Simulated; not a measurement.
# What TiPd (Pm-3m) distorts into, part 2 of 3

Which phase does TiPd (Pm-3m) fall into along its unstable mode, and how much energy does it gain?

DFT PBEsol, scalar-relativistic, plane waves, PAW; PAW set soft_1.

So far, highest frequency on the path or at a solved wavevector (cm⁻¹): step 2 (phonons on a q mesh) 246. Also lowest frequency on the path (cm⁻¹): step 2 -89.0.

### 4. The mode frozen in, largest atomic shift 0.14 Å

The atoms are moved along the unstable eigenvector, the largest shift by 0.14 Å, with the cell fixed.

File input.yaml:

```yaml
crystal:
  lattice:
    - [-3.1319259469, 0.0, 0.0]
    - [0.0, -3.1319259469, -3.1319259469]
    - [0.0, -3.1319259469, 3.1319259469]
  atoms:
    - { symbol: Ti, position: [0.5, 0.0205581288, 0.5] }
    - { symbol: Ti, position: [0.5, 0.4794418712, 0.0] }
    - { symbol: Pd, position: [1.0, 0.5316083302, 0.5] }
    - { symbol: Pd, position: [1.0, -0.0316083302, 0.0] }
kpoints:
  mp_grid: { grid: [14, 10, 10] }
hamiltonian:
  xc: pbesol
  pseudopotentials: { kind: paw, paw: { folder: soft_1 }, xc_functional: pbe }
scf:
  occupations: { method: methfessel_paxton, width: 0.2 }
output:
  forces: true
  stress: true
  eigenvalues: true
```

Launch:

```bash
> dft run input.yaml --threads 4 --pin off --max-ram 10240MiB --backend cpu --events-out ev --progress --plain --runs-dir out
```

Numbers of over 12 decimals in the logs are rounded to 6 here.

The program printed:

```text
[...]
Crystal: 4 atoms, lattice volume = 61.442 Å³
Basis set: ecut = 420 eV, 1195 PW (Γ), exchange–correlation on 48×60×60 points (8 copies of the dense FFT grid, shifted against one another)
Bands: 36, of which v1, the nominal top of the filled ones, is band 30 counted from 1 (29 counted from 0)
Symmetry: 8 space group operations
[...]
k-points: 288 of 1400
[...]
k-point 0: bands = [... 26 lower, 15.5776, 16.8485, 18.0193, 18.0218, 18.0795, 18.1074, 18.5364, 19.8676, ... 8 higher]
  k-point 1: bands = [... 26 lower, 15.4070, 16.6849, 17.8890, 18.0238, 18.0465, 18.1281, 18.5395, 19.7413, ... 8 higher]
  k-point 2: bands = [... 26 lower, 15.0322, 16.1450, 17.6270, 17.9099, 18.0708, 18.2958, 18.4585, 19.3764, ... 8 higher]
  k-point 287: bands = [... 26 lower, 16.8244, 16.8244, 18.0856, 18.0856, 18.0898, 18.0898, 18.5272, 18.5272, ... 8 higher]
[key lines of the parts left out:]
SCF converged after 11 iterations
Free energy (F): -18763.170537 eV
Fermi energy:    17.604675 eV
P = ⅓ Tr σ = -0.2672 GPa (-2.672 kbar)
```

Run time: 13 s. Hardware: 4 threads of Arm Neoverse V1, shared host; peak memory 0.76 GiB.

This step gave:

* pressure: -0.2672 GPa
* energy from the undistorted cell: -9.089 meV/atom

The energy, extrapolated to zero smearing, is -9.09 meV/atom against the undistorted cell.

The run ends at a pressure of -0.27 GPa, with forces up to 0.090 eV/Å.

### 5. Energy along the mode, all amplitudes (two of the runs are shown above)

An imaginary frequency means negative curvature, so the energy should fall and then rise again as anharmonic terms take over.

Numbers from this step:

```yaml
depth_at_the_lowest_point_sampled: 9.089 meV/atom
largest_atomic_shift_at_that_point: 0.14 Å
```

Energy from the parent against largest atomic shift:

```
largest atomic shift (Å)  energy from the parent (meV/atom)
                   0.000                                  0
                   0.040                              -1.23
                   0.080                              -4.33
                   0.140                              -9.09
                   0.220                              -5.03
                   0.320                               35.7
```

Displacement at unit largest shift by atom:

```
atom  x (Å)   y (Å)   z (Å)   size
 Ti1  0.000  -0.460  -0.460  0.651
 Ti2  0.000   0.460   0.460  0.651
 Pd3  0.000  -0.707  -0.707  1.000
 Pd4  0.000   0.707   0.707  1.000
```

The lowest of the steps tried is at 0.14 Å, 9.09 meV/atom below the parent; the bottom of the well need not coincide with a step.

### 6. Relaxing from the distorted cell

Starting from the lowest point found, all atoms and the cell are let go, so that strain and other modes of the same symmetry can join in.

Edit input.yaml of step 4 so:

```diff
@@ -21 +21,6 @@
   eigenvalues: true
+relax:
+  adjacent_minimum: "off"
+  f_tol: 0.002
+  max_steps: 120
+  cell: { stress_tol: 0.03 }
```

The program printed:

```text
[...]
Crystal: 4 atoms, lattice volume = 61.442 Å³
Basis set: ecut = 420 eV, 1195 PW (Γ), exchange–correlation on 48×60×60 points (8 copies of the dense FFT grid, shifted against one another)
Bands: 36, of which v1, the nominal top of the filled ones, is band 30 counted from 1 (29 counted from 0)
Symmetry: 8 space group operations
[...]
k-points: 288 of 1400
[...]
SCF iter   1: F=—  HF=-18793.304883 eV  |F-HF|=—  |Δ(HF+E_count)|=         —  Δρ=6.40e-1  dr2=4.24e2  ethr=3.10e-3  ⟨swp⟩=5.2  Hψ=69568  notcnv=0
[...]
SCF iter  11: F=-18763.170537 eV  HF=-18763.170537 eV  |F-HF|=9.09e-11  |Δ(HF+E_count)|=   1.14e-8  S|Δr|=    0.00e0  Δρ=6.78e-7  dr2=2.19e-10  ethr=1.67e-10  ⟨swp⟩=9.6  Hψ=38753  notcnv=0
SCF 1 converged in 11 iterations: F = -18763.170537 eV  dr2 = 2.19e-10
[...]
relax step   1: F+E_penalty+E_count = -18763.17053688 eV  Δ(F+E_penalty+E_count) = +0.000e0 eV  max|allowed force component| = 6.337e-2 eV/Å  Δτ_max = 0.0000 Å  P = -0.267 GPa  Ω = 61.442 Å³  (11 SCF iters, dr2 threshold 1.00e-7 eV, accepted)
Crystal: 4 atoms, lattice volume = 61.165 Å³
Basis set: ecut = 420 eV, 1199 PW (Γ), exchange–correlation on 48×60×60 points (8 copies of the dense FFT grid, shifted against one another)
Bands: 42, of which v1, the nominal top of the filled ones, is band 30 counted from 1 (29 counted from 0)
[...]
SCF iter   6: F=-18763.241087 eV  HF=-18763.241087 eV  |F-HF|=2.62e-7  |Δ(HF+E_count)|=   1.26e-6  S|Δr|=    0.00e0  Δρ=2.70e-5  dr2=3.96e-7  ethr=6.67e-10  ⟨swp⟩=4.0  Hψ=49382  notcnv=0
SCF 2 converged in 6 iterations: F = -18763.241087 eV  dr2 = 3.96e-7
relax step   2: F+E_penalty+E_count = -18763.24108688 eV  Δ(F+E_penalty+E_count) = -7.055e-2 eV  max|allowed force component| = 1.093e-1 eV/Å  Δτ_max = 0.0345 Å  P = +0.023 GPa  Ω = 61.165 Å³  energy of the carried Pulay correction = +7.786e-5 eV  (6 SCF iters, dr2 threshold 4.00e-7 eV, accepted)
Crystal: 4 atoms, lattice volume = 60.586 Å³
Basis set: ecut = 420 eV, 1197 PW (Γ), exchange–correlation on 48×60×60 points (8 copies of the dense FFT grid, shifted against one another)
[...]
SCF iter   7: F=-18763.411914 eV  HF=-18763.411914 eV  |F-HF|=2.09e-8  |Δ(HF+E_count)|=   2.89e-7  S|Δr|=    0.00e0  Δρ=1.35e-5  dr2=9.02e-8  ethr=6.67e-10  ⟨swp⟩=7.3  Hψ=51259  notcnv=0
SCF 3 converged in 7 iterations: F = -18763.411914 eV  dr2 = 9.02e-8
relax step   3: F+E_penalty+E_count = -18763.41191374 eV  Δ(F+E_penalty+E_count) = -1.708e-1 eV  max|allowed force component| = 1.334e-1 eV/Å  Δτ_max = 0.0677 Å  P = +0.318 GPa  Ω = 60.586 Å³  energy of the carried Pulay correction = +2.417e-4 eV  (7 SCF iters, dr2 threshold 4.00e-7 eV, accepted)
[... from here on, the SCF cycles and remarks between the steps are left out ...]
relax step   4: F+E_penalty+E_count = -18763.49582406 eV  Δ(F+E_penalty+E_count) = -8.391e-2 eV  max|allowed force component| = 2.944e-2 eV/Å  Δτ_max = 0.0470 Å  P = -0.103 GPa  Ω = 60.394 Å³  energy of the carried Pulay correction = +2.965e-4 eV  (7 SCF iters, dr2 threshold 4.00e-7 eV, accepted)
relax step   5: F+E_penalty+E_count = -18763.49633453 eV  Δ(F+E_penalty+E_count) = -5.105e-4 eV  max|allowed force component| = 2.418e-2 eV/Å  Δτ_max = 0.0067 Å  P = +0.424 GPa  Ω = 60.168 Å³  energy of the carried Pulay correction = +3.611e-4 eV  (6 SCF iters, dr2 threshold 4.00e-7 eV, accepted)
relax step   6: F+E_penalty+E_count = -18763.49695973 eV  Δ(F+E_penalty+E_count) = -6.252e-4 eV  max|allowed force component| = 1.053e-2 eV/Å  Δτ_max = 0.0026 Å  P = -0.128 GPa  Ω = 60.355 Å³  energy of the carried Pulay correction = +3.077e-4 eV  (5 SCF iters, dr2 threshold 4.00e-7 eV, accepted)
relax step   7: F+E_penalty+E_count = -18763.49700554 eV  Δ(F+E_penalty+E_count) = -4.581e-5 eV  max|allowed force component| = 2.396e-3 eV/Å  Δτ_max = 0.0019 Å  P = +0.005 GPa  Ω = 60.320 Å³  energy of the carried Pulay correction = +3.177e-4 eV  (5 SCF iters, dr2 threshold 6.81e-8 eV, accepted)
relax step   8: F+E_penalty+E_count = -18763.49700967 eV  Δ(F+E_penalty+E_count) = -4.136e-6 eV  max|allowed force component| = 2.028e-4 eV/Å  Δτ_max = 0.0006 Å  P = +0.009 GPa  Ω = 60.315 Å³  energy of the carried Pulay correction = +3.189e-4 eV  (6 SCF iters, dr2 threshold 3.59e-10 eV, accepted)
relax step   9: F+E_penalty+E_count = -18763.49746028 eV  Δ(F+E_penalty+E_count) = -4.506e-4 eV  max|allowed force component| = 2.008e-4 eV/Å  Δτ_max = 0.0000 Å  P = +0.065 GPa  Ω = 60.315 Å³  stress off target by 1.52e-1 GPa  SCF on the basis re-selected at this cell (its energy is not comparable with the rows above)  (6 SCF iters)
relax step  10: F+E_penalty+E_count = -18763.49746592 eV  Δ(F+E_penalty+E_count) = -5.645e-6 eV  max|allowed force component| = 9.320e-4 eV/Å  Δτ_max = 0.0003 Å  P = -0.035 GPa  Ω = 60.352 Å³  energy of the carried Pulay correction = -9.696e-6 eV  (5 SCF iters, dr2 threshold 5.75e-8 eV, accepted)
relax step  11: F+E_penalty+E_count = -18763.49747254 eV  Δ(F+E_penalty+E_count) = -6.619e-6 eV  max|allowed force component| = 4.305e-4 eV/Å  Δτ_max = 0.0001 Å  P = -0.004 GPa  Ω = 60.341 Å³  energy of the carried Pulay correction = -6.315e-6 eV  (4 SCF iters, dr2 threshold 9.55e-9 eV, accepted)
[...]
SCF iter   5: F=-18763.497478 eV  HF=-18763.497478 eV  |F-HF|=0.00e0  |Δ(HF+E_count)|=  1.82e-11  S|Δr|=    0.00e0  Δρ=4.44e-8  dr2=4.68e-13  ethr=1.00e-12  ⟨swp⟩=5.3  Hψ=42456  notcnv=0
SCF 12 converged in 5 iterations: F = -18763.497478 eV  dr2 = 4.68e-13
relax step  12: F+E_penalty+E_count = -18763.49747840 eV  Δ(F+E_penalty+E_count) = -5.859e-6 eV  max|allowed force component| = 3.786e-4 eV/Å  Δτ_max = 0.0000 Å  P = -0.004 GPa  Ω = 60.341 Å³  stress off target by 1.02e-2 GPa  SCF on the basis re-selected at this cell (its energy is not comparable with the rows above)  (5 SCF iters)
[...]
SCF converged after 5 iterations
[...]
Free energy (F): -18763.497478 eV
[...]
Internal energy: -18763.498344 eV  (E = F + TS)
E sigma→0 (E₀):  -18763.497695 eV
Entropy (-TS):   0.000866 eV (0.216 meV/atom)
Fermi energy:    17.804343 eV
[...]
--- Forces (eV/Å), atoms counted from 1 ---
  atom   1  Ti    -0.00000000    -0.00037858    -0.00037858
  atom   2  Ti     0.00000000     0.00037858     0.00037858
  atom   3  Pd     0.00000000     0.00020699     0.00020699
  atom   4  Pd    -0.00000000    -0.00020699    -0.00020699
  max |Σ_I F_I| component: 0.00e0 eV/Å
--- Stress (GPa, compression-positive) ---
       -0.002017      -0.000000       0.000000
       -0.000000      -0.004438       0.005789
        0.000000       0.005789      -0.004438
  P = ⅓ Tr σ = -0.0036 GPa (-0.036 kbar)
--- Band table (eV; the first three rows and the last of 288) ---
  k-point 0: bands = [... 26 lower, 15.4034, 15.9490, 17.0854, 17.5378, 17.7255, 18.0848, 18.2975, 19.7533, ... 8 higher]
  k-point 1: bands = [... 26 lower, 15.4376, 15.9302, 17.3043, 17.4954, 17.5057, 18.0448, 18.3374, 19.8035, ... 8 higher]
  k-point 2: bands = [... 26 lower, 15.5115, 15.8085, 17.0396, 17.4214, 17.7542, 17.9444, 18.4396, 19.9103, ... 8 higher]
  k-point 287: bands = [... 26 lower, 17.8511, 17.8511, 18.7224, 18.7224, 18.9222, 18.9222, 19.1493, 19.1493, ... 8 higher]
--- Relaxed structure (10 steps of the walk, 10 accepted, 2 SCFs on fresh bases) ---
  F+E_penalty+E_count = -18763.49747840 eV   max|allowed force component| = 3.786e-4 eV/Å   (the final SCF, on the basis selected at the relaxed cell)
  cell:  # Å, volume = 60.3406 Å³
    - [-2.751013, 0, 0]
    - [0, -3.420232, -3.420232]
    - [0, -3.206500, 3.206500]
  atoms:
    - { symbol: Ti, position: [0.5, 0.048743, 0.500000] }
    - { symbol: Ti, position: [0.5, 0.451257, 0.0] }
    - { symbol: Pd, position: [1.0, 0.563335, 0.5] }
    - { symbol: Pd, position: [1.0, -0.063335, 0.0] }
```

Run time: 1.9 min. Hardware: 4 threads; peak memory 0.81 GiB.

The steps of the relaxation:

```
step  energy less that of the first step (eV)  largest force component (eV/Å)  pressure (GPa)  volume (Å³)
   1                                   0.0000                          0.0634           -0.27        61.44
   2                                  -0.0705                          0.1093            0.02        61.16
   3                                  -0.2414                          0.1334            0.32        60.59
   4                                  -0.3253                          0.0294           -0.10        60.39
   5                                  -0.3258                          0.0242            0.42        60.17
   6                                  -0.3264                          0.0105           -0.13        60.35
   7                                  -0.3265                          0.0024            0.01        60.32
   8                                  -0.3265                          0.0002            0.01        60.32
  9*                                  -0.3269                          0.0002            0.07        60.32
  10                                  -0.3269                          0.0009           -0.04        60.35
  11                                  -0.3269                          0.0004            0.00        60.34
 12*                                  -0.3269                          0.0004            0.00        60.34
```

Relaxation steps marked * repeat the geometry before them on a plane-wave basis chosen anew for their cell, so energy and pressure can jump there.

Forces are held to the 8 operations that the run works with; a distortion that breaks them can't arise in this run.

```
     cell as run  before  after   change
           a (Å)   3.132  2.751  -12.2 %
           b (Å)   4.429  4.837   +9.2 %
           c (Å)   4.429  4.535   +2.4 %
volume (Å³/atom)   15.36  15.09   -1.8 %
```

The atoms that moved most (Å, as changes of fractional coordinates times the final cell):

```
atom     dx      dy      dz  length
 Pd3  0.000  -0.109  -0.109   0.153
 Pd4  0.000   0.109   0.109   0.153
 Ti2  0.000   0.096   0.096   0.136
 Ti1  0.000  -0.096  -0.096   0.136
```

Final coordinates:

```xyz
4
Lattice="-2.7510 0.0000 0.0000 0.0000 -3.4202 -3.4202 0.0000 -3.2065 3.2065" Properties=species:S:1:pos:R:3 pbc="T T T"
Ti   -1.3755   -1.7700    1.4365
Ti   -1.3755   -1.5434   -1.5434
Pd   -2.7510   -3.5300   -0.3235
Pd   -2.7510    0.2166    0.2166
```

Numbers from this step:

| Property | Result |
| --- | --- |
| pressure | -0.003631 GPa |
| volume per atom | 15.09 Å³ |

The distorted start has space group Pmma; the relaxation ends in Pmma.

### 7. The new phase in its own primitive cell

The relaxed structure is symmetrised, reduced to its primitive cell and relaxed tightly, as its phonons need.

input.yaml, the sections that differ from step 6:

```yaml
crystal:
  lattice:
    - [4.5346752245, 0.0, 0.0]
    - [0.0, 2.751013443, 0.0]
    - [0.0, 0.0, 4.836938464]
  atoms:
    - { symbol: Ti, position: [0.25, 0.5, 0.798742526] }
    - { symbol: Ti, position: [0.75, 0.5, 0.201257474] }
    - { symbol: Pd, position: [0.25, 0.0, 0.3133354957] }
    - { symbol: Pd, position: [0.75, 0.0, 0.6866645043] }
kpoints:
  mp_grid: { grid: [10, 16, 10] }
relax:
  adjacent_minimum: "off"
  f_tol: 0.001
  max_steps: 60
  cell: { stress_tol: 0.01 }
# hamiltonian, scf, output: as in step 6
```

The program printed:

```text
[...]
Crystal: 4 atoms, lattice volume = 60.341 Å³
Basis set: ecut = 420 eV, 1179 PW (Γ), exchange–correlation on 64×40×72 points (8 copies of the dense FFT grid, shifted against one another)
Bands: 36, of which v1, the nominal top of the filled ones, is band 30 counted from 1 (29 counted from 0)
Symmetry: 8 space group operations
[...]
k-points: 324 of 1600
[...]
--- Relaxed structure (2 steps of the walk, 2 accepted, 1 SCFs on fresh bases) ---
[...]
cell:  # Å, volume = 60.3372 Å³
    - [4.534541, 0.0, 0.0]
    - [0.0, 2.751032, 0.0]
    - [0.0, 0.0, 4.836779]
  atoms:
    - { symbol: Ti, position: [0.25, 0.5, 0.798777] }
    - { symbol: Ti, position: [0.750000, 0.5, 0.201223] }
    - { symbol: Pd, position: [0.25, 0.0, 0.313416] }
    - { symbol: Pd, position: [0.750000, 0.0, 0.686584] }
[key lines of the parts left out:]
SCF converged after 4 iterations
Free energy (F): -18763.499036 eV
Fermi energy:    17.804228 eV
P = ⅓ Tr σ = 0.0042 GPa (0.042 kbar)
```

Run time: 29 s. Hardware: 4 threads; peak memory 0.79 GiB.

Little changed from the start: no atom moved by 0.005 Å and no cell edge by 0.1 %.

Numbers from this step:

- pressure: 0.004202 GPa
- volume per atom: 15.08 Å³

The largest force component left is 0.84 meV/Å and the pressure is 0.004 GPa, within the tolerances set. The cell now holds 15.08 Å³/atom.

(Continued in part 3 of 3.)

[Logs are printed without paths, hosts, clocks, repeated set-up lines and the standing remarks that a program may print on its own settings, such as how far it seeks lower states.]

[Hosts, paths, dates, database ids (printed as entryN), source tags and the programs' standing remarks are cut or masked in the printed files.]
